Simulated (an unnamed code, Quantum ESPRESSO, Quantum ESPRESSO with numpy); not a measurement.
# Quantum ESPRESSO and the unnamed code on the carriers of CeO2, part 3 of 4

Wanted: the same band-edge quantities of CeO2 from two programs at one cell.

Quantum ESPRESSO 7.5 and the unnamed code; DFT PBE, scalar-relativistic, plane waves, SSSP efficiency pseudopotentials (the session's first sound run).

So far. Step 2 (Ground state, Quantum ESPRESSO): At this level the gap is 1.86 eV on the k-mesh of the self-consistent run, which can miss the band edges. Step 4 (Effective masses, Quantum ESPRESSO): The refined gap is 1.847 eV, 9 meV under the value on the ground-state mesh, which misses an extremum. Spin–orbit coupling is left out, and with these heavy atoms it can move the edges and change the masses.

## (5) Transport from the interpolated bands, Quantum ESPRESSO

The bands are interpolated by star functions and summed on a fine mesh. With rigid bands and one relaxation time τ, the Seebeck coefficient is free of τ and the conductivities scale with it.

This step: DFT PBE, scalar-relativistic, plane waves, SSSP efficiency pseudopotentials (Quantum ESPRESSO with numpy post-processing).

Numbers from this step:

| Quantity | Value |
| --- | --- |
| hole density-of-states mass at 300 K | 8.22 m_e, all valleys |
| electron density-of-states mass at 300 K | 24.8 m_e, all valleys; rough where light |
| gap used | 1.847 eV |

Mean of the diagonal. The Seebeck coefficient by n-type doping:

| n-type doping (cm^-3) | 300 K (μV/K) | 600 K (μV/K) | 900 K (μV/K) |
| --- | --- | --- | --- |
| 1.0e17 | -1082 | -1176 | 497 |
| 1.0e18 | -884 | -977 | -932 |
| 3.0e18 | -789 | -882 | -919 |
| 1.0e19 | -685 | -779 | -825 |
| 3.0e19 | -591 | -684 | -732 |
| 1.0e20 | -487 | -580 | -628 |
| 3.0e20 | -393 | -486 | -533 |
| 1.0e21 | -292 | -383 | -430 |

Mean of the diagonal. The Seebeck coefficient by p-type doping:

| p-type doping (cm^-3) | 300 K (μV/K) | 600 K (μV/K) | 900 K (μV/K) |
| --- | --- | --- | --- |
| 1.0e17 | 967 | 1057 | 1031 |
| 1.0e18 | 768 | 859 | 906 |
| 3.0e18 | 674 | 764 | 812 |
| 1.0e19 | 570 | 661 | 709 |
| 3.0e19 | 476 | 566 | 614 |
| 1.0e20 | 373 | 463 | 510 |
| 3.0e20 | 281 | 369 | 416 |
| 1.0e21 | 185 | 268 | 314 |

Settings: bands on 18×18×18 points, 1247 star functions (5 a point), sums on 108×108×108; no shift of the gap.

## (6) Deformation potentials, Quantum ESPRESSO

Levels of different cells share no zero. Differences between bands need none; single edges are taken against the potential at the nuclei and a deep semicore band.

Numbers from this step:

- bulk modulus: 174.5 GPa
- conduction volume potential: -2.322 eV, from the electrostatic potential at the nuclei
- valence volume potential: 0.484 eV, from the electrostatic potential at the nuclei
- C11: 330.4 GPa
- C12: 95.9 GPa
- C44: 49.2 GPa
- Ξu of the L valleys: -0.762 eV, Herring-Vogt Xi_u of that conduction valley
- Ξu of the X valleys: 0.849 eV, Herring-Vogt Xi_u of that conduction valley
- effective acoustic potentials: 2.39 eV, electrons, as the scattering model takes them: the volume part, with a shear part where a uniaxial potential or b and d were obtained; below cubic symmetry the r.m.s. over the strain directions that were run, each counted once
- volume deformation potential of the gap: -2.805 eV, dE_gap/dlnV
- pressure coefficient of the gap: 16.1 meV/GPa

Central differences at +-0.01; hydro per unit volume strain; trig: xy = yz = xz; mean over a degenerate set; potential at the nuclei: smooth potential under a Gaussian of 0.2 Å, mean over atoms; neither reference gives absolute potentials. Deformation, by row:

| strain | band | point | kx (Å⁻¹) | ky (Å⁻¹) | kz (Å⁻¹) | dE/d(strain), from the electrostatic potential at the nuclei (eV) | the same from the deepest semicore band (eV) | lowest branch less the mean (eV) | highest branch less the mean (eV) |
| --- | --- | --- | --- | --- | --- | --- | --- | --- | --- |
| hydro | conduction | L | 0.574 | -0.574 | 0.574 | -2.322 | - | - | - |
| hydro | conduction | X | -1.149 | 0 | 0 | -2.356 | - | - | - |
| hydro | valence | Γ-K 0.71 | 0 | 0.616 | -0.616 | 0.484 | - | - | - |
| zz | conduction | L | 0.574 | -0.574 | 0.574 | -2.318 | - | - | - |
| zz | conduction | X | -1.149 | 0 | 0 | -2.635 | - | - | - |
| zz | conduction | X | 0 | 0 | -1.149 | -1.787 | - | - | - |
| zz | valence | Γ-K 0.71 | 0 | 0.616 | -0.616 | 1.209 | - | - | - |
| zz | valence | Γ-K 0.71 | 0.616 | -0.616 | 0 | -0.974 | - | - | - |
| trig | conduction | L | 0.574 | -0.574 | 0.574 | 0.506 | 0.5 | - | - |
| trig | conduction | L | 0.574 | 0.574 | -0.574 | 0.507 | 0.5 | - | - |
| trig | conduction | L | -0.574 | -0.574 | -0.574 | -1.524 | -1.531 | - | - |
| trig | conduction | X | -1.149 | 0 | 0 | 0.031 | 0.024 | - | - |
| trig | valence | Γ-K 0.71 | 0 | 0.616 | -0.616 | 0.09 | 0.083 | - | - |
| trig | valence | Γ-K 0.71 | -0.616 | 0 | -0.616 | -0.109 | -0.116 | - | - |

One per cent more volume, by uniform scaling, moves the gap of 1.85 eV by -28 meV.

## (7) Zone-centre phonons and dielectric response, Quantum ESPRESSO

The response to fields and displacements at Γ gives ε∞, the Born charges and the optical modes.

This step: DFT PBE, scalar-relativistic, plane waves, SSSP efficiency pseudopotentials (Quantum ESPRESSO 7.5).

File ph.in:

```
phonons
&INPUTPH
  prefix = 'x'
  outdir = './tmp'
  fildyn = 'g.dyn'
  tr2_ph = 1.0d-16
  epsil  = .true.
/
0.000000000 0.000000000 0.000000000
```

File scf.in:

```
&CONTROL
  calculation = 'scf'
  prefix      = 'x'
  outdir      = './tmp'
  pseudo_dir  = './pseudo'
  tprnfor     = .true.
  tstress     = .true.
/
&SYSTEM
  ibrav       = 0
  nat         = 3
  ntyp        = 2
  ecutwfc     = 60.0
  ecutrho     = 480.0
  occupations = 'fixed'
  nbnd        = 14
/
&ELECTRONS
  conv_thr         = 1.0d-12
  mixing_beta      = 0.7
  electron_maxstep = 100
/
ATOMIC_SPECIES
 Ce    140.1160  Ce.upf
 O      15.9990  O.upf
CELL_PARAMETERS angstrom
     0.000000000    2.734459419    2.734459419
     2.734459419    0.000000000    2.734459419
     2.734459419    2.734459419    0.000000000
ATOMIC_POSITIONS crystal
 Ce     0.000000000   0.000000000   0.000000000
 O      0.250000000   0.250000000   0.250000000
 O      0.750000000   0.750000000   0.750000000
K_POINTS automatic
 8 8 8 0 0 0
```

Launch:

```sh
$ OMP_NUM_THREADS=1 mpirun -n 4 ph.x -nk 4 -in ph.in > ph.out
```

The program printed:

```text
[banner, memory and clock lines left out]
Program PHONON v.7.5

     ./tmp/x.save/

     file Ce.upf: wavefunction(s)  6S 0P 5D 0D 4F 0F renormalized
     file O.upf: wavefunction(s)  2P renormalized

     IMPORTANT: XC functional enforced from input :
     Exchange-correlation= PBE
                           (   1   4   3   4   0   0   0)
     Any further DFT definition will be discarded
     Please, verify this is what you really want

     G-vector sticks info

     Reading collected, re-writing distributed wavefunctions in ./tmp/

     Number and degeneracy of irreps per q-point
       N         xq(1)         xq(2)         xq(3)   N irreps
       1   0.000000000   0.000000000   0.000000000       3
        3   3   3

     Calculation of q =    0.0000000   0.0000000   0.0000000

     phonons

     bravais-lattice index     =            0
     lattice parameter (alat)  =       7.3078  a.u.
     unit-cell volume          =     275.9568 (a.u.)^3
     number of atoms/cell      =            3
     number of atomic types    =            2
     kinetic-energy cut-off    =      60.0000  Ry
     charge density cut-off    =     480.0000  Ry
     convergence threshold     =      1.0E-16
     beta                      =       0.7000
     number of iterations used =            4
     Exchange-correlation= PBE
                           (   1   4   3   4   0   0   0)

     celldm(1)=    7.30778  celldm(2)=    0.00000  celldm(3)=    0.00000
     celldm(4)=    0.00000  celldm(5)=    0.00000  celldm(6)=    0.00000

     crystal axes: (cart. coord. in units of alat)
               a(1) = (  0.0000  0.7071  0.7071 )
               a(2) = (  0.7071  0.0000  0.7071 )
               a(3) = (  0.7071  0.7071  0.0000 )

     reciprocal axes: (cart. coord. in units 2 pi/alat)
               b(1) = ( -0.7071  0.7071  0.7071 )
               b(2) = (  0.7071 -0.7071  0.7071 )
               b(3) = (  0.7071  0.7071 -0.7071 )

     Atoms inside the unit cell:

     Cartesian axes

     site n.  atom      mass           positions (alat units)
        1  Ce    140.1160   tau(    1) = (    0.00000    0.00000    0.00000  )
        2  O      15.9990   tau(    2) = (    0.35355    0.35355    0.35355  )
        3  O      15.9990   tau(    3) = (    1.06066    1.06066    1.06066  )

     Computing dynamical matrix for
                    q = (   0.0000000   0.0000000   0.0000000 )

     49 Sym.Ops. (with q -> -q+G )

     G cutoff =  649.3102  (  48869 G-vectors)     FFT grid: ( 54, 54, 54)
     G cutoff =  324.6551  (  17261 G-vectors)  smooth grid: ( 40, 40, 40)
     number of k points=    29
                       cart. coord. in units 2pi/alat
        k(    1) = (   0.0000000   0.0000000   0.0000000), wk =   0.0039062
        k(    2) = (   0.0883883   0.0883883  -0.0883883), wk =   0.0312500
        k(    3) = (   0.1767767   0.1767767  -0.1767767), wk =   0.0312500
        k(    4) = (   0.2651650   0.2651650  -0.2651650), wk =   0.0312500
        k(    5) = (  -0.3535534  -0.3535534   0.3535534), wk =   0.0156250
        k(    6) = (   0.1767767   0.0000000   0.0000000), wk =   0.0234375
        k(    7) = (   0.2651650   0.0883883  -0.0883883), wk =   0.0937500
        k(    8) = (   0.3535534   0.1767767  -0.1767767), wk =   0.0937500
        k(    9) = (  -0.2651650  -0.4419417   0.4419417), wk =   0.0937500
        k(   10) = (  -0.1767767  -0.3535534   0.3535534), wk =   0.0937500
        k(   11) = (  -0.0883883  -0.2651650   0.2651650), wk =   0.0937500
        k(   12) = (   0.0000000  -0.1767767   0.1767767), wk =   0.0468750
        k(   13) = (   0.3535534   0.0000000   0.0000000), wk =   0.0234375
        k(   14) = (   0.4419417   0.0883883  -0.0883883), wk =   0.0937500
        k(   15) = (  -0.1767767  -0.5303301   0.5303301), wk =   0.0937500
        k(   16) = (  -0.0883883  -0.4419417   0.4419417), wk =   0.0937500
[...]
k(   22) = (   0.3535534   0.1767767   0.0000000), wk =   0.0937500
        k(   23) = (  -0.2651650  -0.4419417   0.6187184), wk =   0.1875000
        k(   24) = (  -0.1767767  -0.3535534   0.5303301), wk =   0.0937500
        k(   25) = (  -0.1767767  -0.5303301   0.7071068), wk =   0.0937500
        k(   26) = (  -0.0883883  -0.4419417   0.6187184), wk =   0.1875000
        k(   27) = (   0.0000000  -0.3535534   0.5303301), wk =   0.0937500
        k(   28) = (  -0.7071068   0.1767767  -0.0000000), wk =   0.0468750
        k(   29) = (  -0.7071068   0.3535534   0.0000000), wk =   0.0234375

     PseudoPot. # 1 for Ce read from file:
     ./pseudo/Ce.upf
     Pseudo is Projector augmented-wave + core cor, Zval = 12.0
     Shape of augmentation charge: BESSEL
     Using radial grid of 1102 points,  8 beta functions with:
                l(1) =   0
                l(2) =   0
                l(3) =   1
                l(4) =   1
                l(5) =   2
                l(6) =   2
                l(7) =   3
                l(8) =   3
     Q(r) pseudized with 0 coefficients

     PseudoPot. # 2 for O  read from file:
     ./pseudo/O.upf
     Pseudo is Projector augmented-wave + core cor, Zval =  6.0
     Shape of augmentation charge: BESSEL
     Using radial grid of 1095 points,  4 beta functions with:
                l(1) =   0
                l(2) =   0
                l(3) =   1
                l(4) =   1
     Q(r) pseudized with 0 coefficients

     Mode symmetry, O_h (m-3m)  point group:

     Electric field:
     Dielectric constant
     Born effective charges as d Force / d E

     Atomic displacements:
     There are    3 irreducible representations

     Representation     1      3 modes -  To be done

     Representation     2      3 modes -  To be done

     Representation     3      3 modes -  To be done

     Alpha used in Ewald sum =   2.8000

     Electric Fields Calculation

      thresh= 1.000E-02 alpha_mix =  0.700 |ddv_scf|^2 =  1.352E-08

      thresh= 1.163E-05 alpha_mix =  0.700 |ddv_scf|^2 =  5.814E-10

      thresh= 2.411E-06 alpha_mix =  0.700 |ddv_scf|^2 =  5.838E-11

      thresh= 7.641E-07 alpha_mix =  0.700 |ddv_scf|^2 =  3.150E-12

      thresh= 1.775E-07 alpha_mix =  0.700 |ddv_scf|^2 =  6.489E-14

      thresh= 2.547E-08 alpha_mix =  0.700 |ddv_scf|^2 =  8.433E-16

      thresh= 2.904E-09 alpha_mix =  0.700 |ddv_scf|^2 =  7.696E-17

     End of electric fields calculation

          Dielectric constant in cartesian axis

          (       7.973882632      -0.000000000      -0.000000000 )
          (      -0.000000000       7.973882632      -0.000000000 )
          (       0.000000000      -0.000000000       7.973882632 )

          Effective charges (d Force / dE) in cartesian axis without acoustic sum rule applied (asr)

           atom    1  Ce    Mean Z*:        5.74784
      Ex  (        5.74784        0.00000        0.00000 )
      Ey  (        0.00000        5.74784       -0.00000 )
      Ez  (        0.00000        0.00000        5.74784 )
           atom    2  O     Mean Z*:       -2.87975
      Ex  (       -2.87975        0.00000        0.00000 )
      Ey  (        0.00000       -2.87975        0.00000 )
      Ez  (        0.00000        0.00000       -2.87975 )
           atom    3  O     Mean Z*:       -2.87975
      Ex  (       -2.87975        0.00000        0.00000 )
      Ey  (        0.00000       -2.87975        0.00000 )
      Ez  (        0.00000        0.00000       -2.87975 )

          Effective charges Sum: Mean:       -0.01165
             -0.01165        0.00000        0.00000
              0.00000       -0.01165        0.00000
              0.00000        0.00000       -0.01165

          Effective charges (d Force / dE) in cartesian axis with asr applied:
           atom    1  Ce    Mean Z*:        5.75173
      E*x (        5.75173       -0.00000       -0.00000 )
      E*y (       -0.00000        5.75173       -0.00000 )
      E*z (       -0.00000       -0.00000        5.75173 )
           atom    2  O     Mean Z*:       -2.87586
      E*x (       -2.87586        0.00000        0.00000 )
      E*y (        0.00000       -2.87586        0.00000 )
      E*z (        0.00000        0.00000       -2.87586 )
           atom    3  O     Mean Z*:       -2.87586
      E*x (       -2.87586        0.00000        0.00000 )
      E*y (        0.00000       -2.87586        0.00000 )
      E*z (        0.00000        0.00000       -2.87586 )

     Representation #   1 modes #   1   2   3

     Self-consistent Calculation

      thresh= 1.000E-02 alpha_mix =  0.700 |ddv_scf|^2 =  3.627E-07

      thresh= 6.022E-05 alpha_mix =  0.700 |ddv_scf|^2 =  1.515E-08

      thresh= 1.231E-05 alpha_mix =  0.700 |ddv_scf|^2 =  1.639E-11

      thresh= 4.049E-07 alpha_mix =  0.700 |ddv_scf|^2 =  9.013E-13

      thresh= 9.494E-08 alpha_mix =  0.700 |ddv_scf|^2 =  3.214E-15

      thresh= 5.670E-09 alpha_mix =  0.700 |ddv_scf|^2 =  1.845E-17

     End of self-consistent calculation

     Convergence has been achieved

     Representation #   2 modes #   4   5   6

     Self-consistent Calculation

      thresh= 1.000E-02 alpha_mix =  0.700 |ddv_scf|^2 =  1.745E-07

      thresh= 4.177E-05 alpha_mix =  0.700 |ddv_scf|^2 =  5.711E-09

      thresh= 7.557E-06 alpha_mix =  0.700 |ddv_scf|^2 =  2.018E-10

      thresh= 1.420E-06 alpha_mix =  0.700 |ddv_scf|^2 =  1.661E-12

      thresh= 1.289E-07 alpha_mix =  0.700 |ddv_scf|^2 =  1.019E-14

      thresh= 1.010E-08 alpha_mix =  0.700 |ddv_scf|^2 =  5.724E-17

     End of self-consistent calculation

     Convergence has been achieved

     Representation #   3 modes #   7   8   9

     Self-consistent Calculation

      thresh= 1.000E-02 alpha_mix =  0.700 |ddv_scf|^2 =  2.750E-07

      thresh= 5.244E-05 alpha_mix =  0.700 |ddv_scf|^2 =  3.057E-08

      thresh= 1.748E-05 alpha_mix =  0.700 |ddv_scf|^2 =  4.364E-11

      thresh= 6.606E-07 alpha_mix =  0.700 |ddv_scf|^2 =  3.944E-13

      thresh= 6.280E-08 alpha_mix =  0.700 |ddv_scf|^2 =  1.584E-14

      thresh= 1.259E-08 alpha_mix =  0.700 |ddv_scf|^2 =  2.014E-16

      thresh= 1.419E-09 alpha_mix =  0.700 |ddv_scf|^2 =  8.683E-18

     End of self-consistent calculation

     Convergence has been achieved

     Number of q in the star =    1
     List of q in the star:
          1   0.000000000   0.000000000   0.000000000

          Dielectric constant in cartesian axis

          (       7.973882632      -0.000000000      -0.000000000 )
          (      -0.000000000       7.973882632      -0.000000000 )
          (       0.000000000      -0.000000000       7.973882632 )

          Effective charges (d Force / dE) in cartesian axis without acoustic sum rule applied (asr)

           atom    1  Ce    Mean Z*:        5.74784
      Ex  (        5.74784        0.00000        0.00000 )
      Ey  (        0.00000        5.74784       -0.00000 )
      Ez  (        0.00000        0.00000        5.74784 )
           atom    2  O     Mean Z*:       -2.87975
      Ex  (       -2.87975        0.00000        0.00000 )
      Ey  (        0.00000       -2.87975        0.00000 )
      Ez  (        0.00000        0.00000       -2.87975 )
           atom    3  O     Mean Z*:       -2.87975
      Ex  (       -2.87975        0.00000        0.00000 )
      Ey  (        0.00000       -2.87975        0.00000 )
      Ez  (        0.00000        0.00000       -2.87975 )

          Effective charges Sum: Mean:       -0.01165
             -0.01165        0.00000        0.00000
              0.00000       -0.01165        0.00000
              0.00000        0.00000       -0.01165

          Effective charges (d Force / dE) in cartesian axis with asr applied:
           atom    1  Ce    Mean Z*:        5.75173
      E*x (        5.75173       -0.00000       -0.00000 )
      E*y (       -0.00000        5.75173       -0.00000 )
      E*z (       -0.00000       -0.00000        5.75173 )
           atom    2  O     Mean Z*:       -2.87586
      E*x (       -2.87586        0.00000        0.00000 )
      E*y (        0.00000       -2.87586        0.00000 )
      E*z (        0.00000        0.00000       -2.87586 )
           atom    3  O     Mean Z*:       -2.87586
      E*x (       -2.87586        0.00000        0.00000 )
      E*y (        0.00000       -2.87586        0.00000 )
      E*z (        0.00000        0.00000       -2.87586 )

     Diagonalizing the dynamical matrix

     q = (    0.000000000   0.000000000   0.000000000 )

 **************************************************************************
     freq (    1) =       0.107269 [THz] =       3.578122 [cm-1]
     freq (    2) =       0.107269 [THz] =       3.578122 [cm-1]
     freq (    3) =       0.107269 [THz] =       3.578122 [cm-1]
     freq (    4) =       7.709400 [THz] =     257.157908 [cm-1]
     freq (    5) =       7.709400 [THz] =     257.157908 [cm-1]
     freq (    6) =       7.709400 [THz] =     257.157908 [cm-1]
     freq (    7) =      12.506604 [THz] =     417.175393 [cm-1]
     freq (    8) =      12.506604 [THz] =     417.175393 [cm-1]
     freq (    9) =      12.506604 [THz] =     417.175393 [cm-1]
 **************************************************************************

     Mode symmetry, O_h (m-3m)  point group:

     freq (   1-   3) =          3.6  [cm-1]   --> T_1u G_15  G_4- I
     freq (   4-   6) =        257.2  [cm-1]   --> T_1u G_15  G_4- I
     freq (   7-   9) =        417.2  [cm-1]   --> T_2g G_25' G_5+ R
```

Hardware: 4 MPI ranks of Arm Neoverse V1, shared host.

ε∞:

```
7.97 0.00 0.00
0.00 7.97 0.00
0.00 0.00 7.97
```

Born charge (rows field, columns displacement), before the sum rule (e), principal values of the symmetric part by kind of site:

| atom | atoms with these values | low | middle | high | mean |
| --- | --- | --- | --- | --- | --- |
| Ce1 | 1 | 5.75 | 5.75 | 5.75 | 5.75 |
| O2 | 2 | -2.88 | -2.88 | -2.88 | -2.88 |

In full for O2:

```
-2.88  0.00  0.00
 0.00 -2.88  0.00
 0.00  0.00 -2.88
```

Normalised displacements of the dynamical-matrix file; no sum rule. The modes at Γ (shares of kinetic energy by element, %):

| mode | frequency (cm⁻¹) | symmetry | Ce % | O % |
| --- | --- | --- | --- | --- |
| 1 | 3.6 | T_1u G_15 G_4- I | 81 | 19 |
| 2 | 3.6 | T_1u G_15 G_4- I | 81 | 19 |
| 3 | 3.6 | T_1u G_15 G_4- I | 81 | 19 |
| 4 | 257.2 | T_1u G_15 G_4- I | 19 | 81 |
| 5 | 257.2 | T_1u G_15 G_4- I | 19 | 81 |
| 6 | 257.2 | T_1u G_15 G_4- I | 19 | 81 |
| 7 | 417.2 | T_2g G_25' G_5+ R | 0 | 100 |
| 8 | 417.2 | T_2g G_25' G_5+ R | 0 | 100 |
| 9 | 417.2 | T_2g G_25' G_5+ R | 0 | 100 |

Displacements in mode 6 (257.2 cm⁻¹), the largest set to 1:
```
Ce1  0.13 -0.11 -0.23
O2  -0.57  0.50  1.00
O3  -0.57  0.50  1.00
```

Displacements in mode 9 (417.2 cm⁻¹), the largest set to 1:
```
Ce1  0.00  0.00  0.00
O2   0.01  0.32 -1.00
O3  -0.01 -0.32  1.00
```

The ε∞ is isotropic, 7.97. Mean Born charge (rows field, columns displacement), before the sum rule: Ce1 5.75, O2 -2.88 e.

(Continued in part 4 of 4.)

[Launcher and loader lines and one remark on files are left out of these logs.]

[Logs are printed without paths, hosts, clocks, repeated set-up lines and the standing remarks that a program may print on its own settings, such as how far it seeks lower states.]

[Hosts, paths, dates, database ids (printed as entryN), source tags and the programs' standing remarks are cut or masked in the printed files.]
